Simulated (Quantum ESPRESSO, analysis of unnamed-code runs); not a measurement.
# MgO (Fm-3m):V_O, the line between charges +1/0 (Quantum ESPRESSO), part 2 of 2

How strongly does a change of charge (+1/0) at V_O couple to the lattice of MgO (Fm-3m)? Model: a cell of 32 host atoms with 1 O taken out.

Quantum ESPRESSO 7.5; Quantum ESPRESSO plane-wave DFT, PBEsol, GBRV 1.5 PBEsol potentials; two charge states of a defect supercell and the line between their minima.

So far: The structure; Relaxation at charge +1.

### Step 3. Relaxation at charge 0

Level of this step: Quantum ESPRESSO plane-wave DFT, PBEsol, GBRV 1.5 PBEsol potentials; relaxation of all atoms of a defect supercell at fixed charge in a uniform background (Quantum ESPRESSO).

The state with one electron more starts from the ideal cell with other random displacements.

The input, pw.in:

```
&CONTROL
  calculation = 'relax'
  prefix = 'pwscf'
  outdir = './tmp'
  pseudo_dir = './pseudo'
  tprnfor = .true.
  disk_io = 'low'
  nstep = 90
  forc_conv_thr = 0.00047
  etot_conv_thr = 0.0001
/
&SYSTEM
  ibrav = 0
  nat = 31
  ntyp = 2
  ecutwfc = 45
  ecutrho = 360
  nbnd = 133
  occupations = 'smearing'
  smearing = 'fd'
  degauss = 0.00073499
  nosym = .true.
/
&ELECTRONS
  conv_thr = 3d-08
  electron_maxstep = 100
  mixing_beta = 0.5
/
&IONS
  ion_dynamics = 'bfgs'
/
ATOMIC_SPECIES
Mg    24.3050 mg_pbesol_v1.4.uspp.F.UPF
O     15.9990 o_pbesol_v1.2.uspp.F.UPF
CELL_PARAMETERS angstrom
  -4.2148802397    4.2148802397    4.2148802397
   4.2148802397   -4.2148802397    4.2148802397
   4.2148802397    4.2148802397   -4.2148802397
ATOMIC_POSITIONS crystal
Mg     0.0010284684    0.0029102405    0.0018625561
Mg    -0.0023871213    0.2446989644    0.7483198576
[... 3 atom lines left out ...]
Mg     0.2508835351    0.2509360709    0.4993196668
Mg     0.2480197709    0.5007842328    0.2490857957
[... 2 atom lines left out ...]
Mg     0.4987372627    0.2499478573    0.2491072311
[... 1 atom line left out ...]
Mg     0.4983994422    0.7431053850    0.7477188702
[... 2 atom lines left out ...]
Mg     0.7493954967    0.5020779788    0.7524482942
Mg     0.7502196405    0.7516703674    0.4979803353
[... 14 atom lines left out ...]
O      0.7497700609    0.7495023950   -0.0008066266
K_POINTS gamma
```

Started as:

```
OMP_NUM_THREADS=1 mpirun -n 4 pw.x -in pw.in > pw.out
```

Output:

```text
[shortened: banners, details of potentials and solvers, and blank lines are left out]
[banner, memory and clock lines left out]
     gamma-point specific algorithms are used
     bravais-lattice index     =            0
     lattice parameter (alat)  =      13.7957  a.u.
     unit-cell volume          =    2021.2141 (a.u.)^3
     number of atoms/cell      =           31
     number of atomic types    =            2
     number of electrons       =       250.00
     number of Kohn-Sham states=          133
     kinetic-energy cutoff     =      45.0000  Ry
     charge density cutoff     =     360.0000  Ry
     scf convergence threshold =      3.0E-08
     mixing beta               =       0.5000
     number of iterations used =            8  plain     mixing
     energy convergence thresh.=      1.0E-04
     force convergence thresh. =      4.7E-04
     Exchange-correlation= SLA  PW   PSX  PSC
                           (   1   4  10   8   0   0   0)
     nstep                     =           90
     crystal axes: (cart. coord. in units of alat)
               a(1) = (  -0.577350   0.577350   0.577350 )
               a(2) = (   0.577350  -0.577350   0.577350 )
               a(3) = (   0.577350   0.577350  -0.577350 )
     PseudoPot. # 1 for Mg read from file:
     mg_pbesol_v1.4.uspp.F.UPF
     Pseudo is Ultrasoft, Zval = 10.0
[...]
PseudoPot. # 2 for O  read from file:
     o_pbesol_v1.2.uspp.F.UPF
     Pseudo is Ultrasoft + core correction, Zval =  6.0
[...]
atomic species   valence    mass     pseudopotential
     Mg               10.00    24.30500     Mg( 1.00)
[...]
iteration # 10     ecut=    45.00 Ry     beta= 0.50
[...]
k = 0.0000 0.0000 0.0000 (  5093 PWs)   bands (ev):
   -64.6112 -64.5963 -64.5916 -64.5765 -64.5454 -64.5187 -64.4884 -64.4774
[...]
the Fermi energy is    11.7592 ev
!    total energy              =   -2489.11397973 Ry
     estimated scf accuracy    <          3.5E-09 Ry
[...]
convergence has been achieved in  10 iterations
     Forces acting on atoms (cartesian axes, Ry/au):
     atom    1 type  1   force =    -0.01042458   -0.00202017   -0.00242726
[...]
Total force =     0.078868     Total SCF correction =     0.000158
[...]
number of scf cycles    =   1
     number of bfgs steps    =   0
     energy             new  =   -2489.1139797330 Ry
     new trust radius        =       0.0315509533 bohr
[...]
ATOMIC_POSITIONS (crystal)
Mg               0.0007492816        0.0021034679        0.0010813387
[...]
Self-consistent Calculation
[...]
k = 0.0000 0.0000 0.0000 (  5093 PWs)   bands (ev):
   -64.4946 -64.4918 -64.4917 -64.4911 -64.4906 -64.4901 -64.4613 -64.4574
[...]
the Fermi energy is    11.7736 ev
!    total energy              =   -2489.12430438 Ry
[...]
convergence has been achieved in   6 iterations
     Forces acting on atoms (cartesian axes, Ry/au):
     atom    1 type  1   force =     0.00016266    0.00001452   -0.00004337
[...]
Total force =     0.000735     Total SCF correction =     0.000019
[...]
bfgs converged in  10 scf cycles and   9 bfgs steps
[...]
End of BFGS Geometry Optimization
     Final energy             =   -2489.1243043808 Ry
[...]
ATOMIC_POSITIONS (crystal)
Mg              -0.0004813489       -0.0004293199       -0.0012866025
```

Hardware: 4 MPI ranks of Arm Neoverse V1, shared host.

Step by step:

```
step  energy less that of the first step (eV)
   0                                   0.0000
   1                                  -0.0706
   2                                  -0.1159
   3                                  -0.1359
   4                                  -0.1375
   5                                  -0.1391
   6                                  -0.1402
   7                                  -0.1403
   8                                  -0.1404
   9                                  -0.1405
```

The atoms that moved most (Å):

```csv
atom,dx,dy,dz,length
Mg12,0.057,-0.018,0.028,0.066
Mg4,-0.007,-0.039,0.014,0.042
Mg6,-0.002,-0.002,-0.040,0.040
Mg15,-0.026,0.027,0.006,0.038
Mg10,-0.037,0.003,0.003,0.037
O24,-0.028,0.018,0.005,0.034
Mg2,0.014,-0.011,0.027,0.032
O22,0.018,0.008,-0.023,0.031
```

The relaxed structure:

```
CELL_PARAMETERS angstrom
-4.21488 4.21488 4.21488
4.21488 -4.21488 4.21488
4.21488 4.21488 -4.21488
ATOMIC_POSITIONS crystal
Mg 0.99952 0.99957 0.99871
Mg 0.99957 0.24954 0.74871
Mg 0.99957 0.49964 0.49877
Mg 0.99953 0.74961 0.24880
Mg 0.24957 0.99960 0.74879
Mg 0.24590 0.24596 0.49874
Mg 0.24583 0.49961 0.24508
Mg 0.24956 0.74964 0.99878
Mg 0.49955 0.99964 0.49873
Mg 0.49953 0.24598 0.24514
Mg 0.49953 0.49958 0.99875
Mg 0.49949 0.75317 0.75233
Mg 0.74948 0.99956 0.24873
Mg 0.74955 0.24960 0.99877
Mg 0.75326 0.49963 0.75249
Mg 0.75315 0.75324 0.49877
O 0.99956 0.99957 0.49876
O 0.99988 0.24976 0.24894
O 0.99956 0.49961 0.99879
O 0.99914 0.74938 0.74857
O 0.24975 0.00008 0.24901
O 0.24974 0.24984 0.99925
O 0.24977 0.49955 0.74852
O 0.24977 0.74936 0.49873
O 0.49952 0.99959 0.99873
O 0.49959 0.24984 0.74859
O 0.49953 0.74942 0.24896
O 0.74931 0.99915 0.74850
O 0.74938 0.24983 0.49877
O 0.74928 0.49958 0.24900
O 0.74931 0.74939 0.99832
```

Levels next to the filling edge at the end (bands from 1, the run's own zero):

```csv
spin,band,energy (eV),filled by count
both,121,6.787,yes
both,122,7.313,yes
both,123,7.313,yes
both,124,7.313,yes
both,125,9.516,yes
both,126,13.166,no
both,127,14.455,no
both,128,14.456,no
both,129,14.458,no
both,130,16.402,no
```

From the first step to the last the energy fell by 0.140 eV, and the largest move was 0.07 Å (Mg12).

### Step 4. Single points along the line

The straight line between the two minima reduces the change of structure to one coordinate; points past both ends test how harmonic the wells are.

R(λ) = R₀ + λ (R₁ − R₀), centre of mass held: λ = 0 is the minimum of charge 0, λ = 1 that of charge +1. One of the runs, charge +1 at λ = 0:

The input, pw.in:

```
&CONTROL
  calculation = 'scf'
  prefix = 'pwscf'
  outdir = './tmp'
  pseudo_dir = './pseudo'
  tprnfor = .true.
  disk_io = 'low'
/
&SYSTEM
  ibrav = 0
  nat = 31
  ntyp = 2
  ecutwfc = 45
  ecutrho = 360
  nbnd = 133
  occupations = 'smearing'
  smearing = 'fd'
  degauss = 0.00073499
  nspin = 2
  starting_magnetization(1) = 0.05
  starting_magnetization(2) = 0.0833
  tot_magnetization = 1
  tot_charge = 1
  nosym = .true.
/
&ELECTRONS
  conv_thr = 3d-08
  electron_maxstep = 100
  mixing_beta = 0.3
  startingpot = 'file'
  startingwfc = 'file'
/
ATOMIC_SPECIES
Mg    24.3050 mg_pbesol_v1.4.uspp.F.UPF
O     15.9990 o_pbesol_v1.2.uspp.F.UPF
CELL_PARAMETERS angstrom
  -4.2148802397    4.2148802397    4.2148802397
   4.2148802397   -4.2148802397    4.2148802397
   4.2148802397    4.2148802397   -4.2148802397
ATOMIC_POSITIONS crystal
Mg    -0.0004813489   -0.0004293199   -0.0012866025
Mg    -0.0004306826    0.2495425886    0.7487097390
[... 3 atom lines left out ...]
Mg     0.2459010965    0.2459620847    0.4987439858
Mg     0.2458268749    0.4996148896    0.2450769245
[... 2 atom lines left out ...]
Mg     0.4995305942    0.2459826563    0.2451428329
[... 1 atom line left out ...]
Mg     0.4994891283    0.7531734255    0.7523262018
[... 2 atom lines left out ...]
Mg     0.7532605274    0.4996257215    0.7524878686
Mg     0.7531500813    0.7532374913    0.4987741791
[... 14 atom lines left out ...]
O      0.7493112552    0.7493899685   -0.0016809378
K_POINTS gamma
```

Output:

```text
[shortened: banners, details of potentials and solvers, and blank lines are left out]
[banner, memory and clock lines left out]
     gamma-point specific algorithms are used
     bravais-lattice index     =            0
     lattice parameter (alat)  =      13.7957  a.u.
     unit-cell volume          =    2021.2141 (a.u.)^3
     number of atoms/cell      =           31
     number of atomic types    =            2
     number of electrons       =       249.00 (up: 125.00, down: 124.00)
     number of Kohn-Sham states=          133
     kinetic-energy cutoff     =      45.0000  Ry
     charge density cutoff     =     360.0000  Ry
     scf convergence threshold =      3.0E-08
     mixing beta               =       0.3000
     number of iterations used =            8  plain     mixing
     Exchange-correlation= SLA  PW   PSX  PSC
                           (   1   4  10   8   0   0   0)
     crystal axes: (cart. coord. in units of alat)
[...]
total energy              =   -2489.08524320 Ry
     estimated scf accuracy    <      24.17043581 Ry
     total magnetization       =     1.00 Bohr mag/cell
[...]
iteration # 14     ecut=    45.00 Ry     beta= 0.30
[...]
k = 0.0000 0.0000 0.0000 (  5093 PWs)   bands (ev):
   -64.7100 -64.7078 -64.7077 -64.7067 -64.7065 -64.7056 -64.2508 -64.2474
[...]
k = 0.0000 0.0000 0.0000 (  5093 PWs)   bands (ev):
   -64.6991 -64.6970 -64.6969 -64.6958 -64.6957 -64.6948 -64.2485 -64.2450
[...]
the spin up/dw Fermi energies are    11.9524    9.3936 ev
!    total energy              =   -2489.82145852 Ry
     estimated scf accuracy    <          6.4E-09 Ry
[...]
total magnetization       =     1.00 Bohr mag/cell
     absolute magnetization    =     1.05 Bohr mag/cell
     convergence has been achieved in  14 iterations
     Forces acting on atoms (cartesian axes, Ry/au):
     atom    1 type  1   force =     0.00016899    0.00001625   -0.00003844
[...]
Total force =     0.133612     Total SCF correction =     0.000103
```

Energies over each state's relaxed minimum (eV):

```
   λ  Q (amu½ Å)  charge +1  charge 0
-0.5      -0.426     0.6828    0.0672
   0       0.000     0.3044    0.0000
0.33       0.281     0.1370    0.0282
0.67       0.570     0.0334    0.1159
   1       0.851     0.0000    0.2570
 1.5       1.277     0.0762    0.5736
```

### Step 5. Configuration-coordinate diagram

Each curve is fitted by a parabola E = ½ Ω² Q² through its minimum; S = relaxation energy / ħΩ.

ΔQ = 0.851 amu½ Å, ΔR = 0.178 Å, modal mass 22.8 amu.

```
    state  ħΩ (meV)  relaxation energy (eV)     S  largest miss (meV)
charge +1      59.2                   0.304  5.14                 0.7
 charge 0      54.3                   0.257  4.73                 3.3
```

### Step 6. Summary of results

- ΔQ: 0.85 amu½ Å
- relaxation energy of charge plus 1: 0.30 eV
- relaxation energy of charge 0: 0.26 eV
- Huang–Rhys factor of charge 0: 4.7

In words: The change of charge moves the atoms by ΔQ = 0.85 amu½ Å, and the cell's lattice takes up 0.30 eV (charge +1) and 0.26 eV (charge 0). From the minimum of charge 0 to that of charge +1 the largest moves are about 0.07 Å, by 6 Mg atoms, 2.1 Å from the defect's centre. These are differences at fixed charge from uncorrected cell energies; ions beyond the cell can't answer, so in an ionic host they are too small. No level is placed here, since that needs the host's edges and a correction. Limits: one start from small random displacements, which can miss a deeper distorted minimum; one cell of 31 atoms at the zone centre, images 7.3 Å apart; that one point can miss the host's band edges, so a level near an edge may be bound by the sampling alone; PBEsol makes the gap too small and tends to spread out bound carriers.

[Logs are printed without paths, hosts, clocks, repeated set-up lines and the standing remarks that a program may print on its own settings, such as how far it seeks lower states.]

[Hosts, paths, dates, database ids (printed as entryN), source tags and the programs' standing remarks are cut or masked in the printed files.]
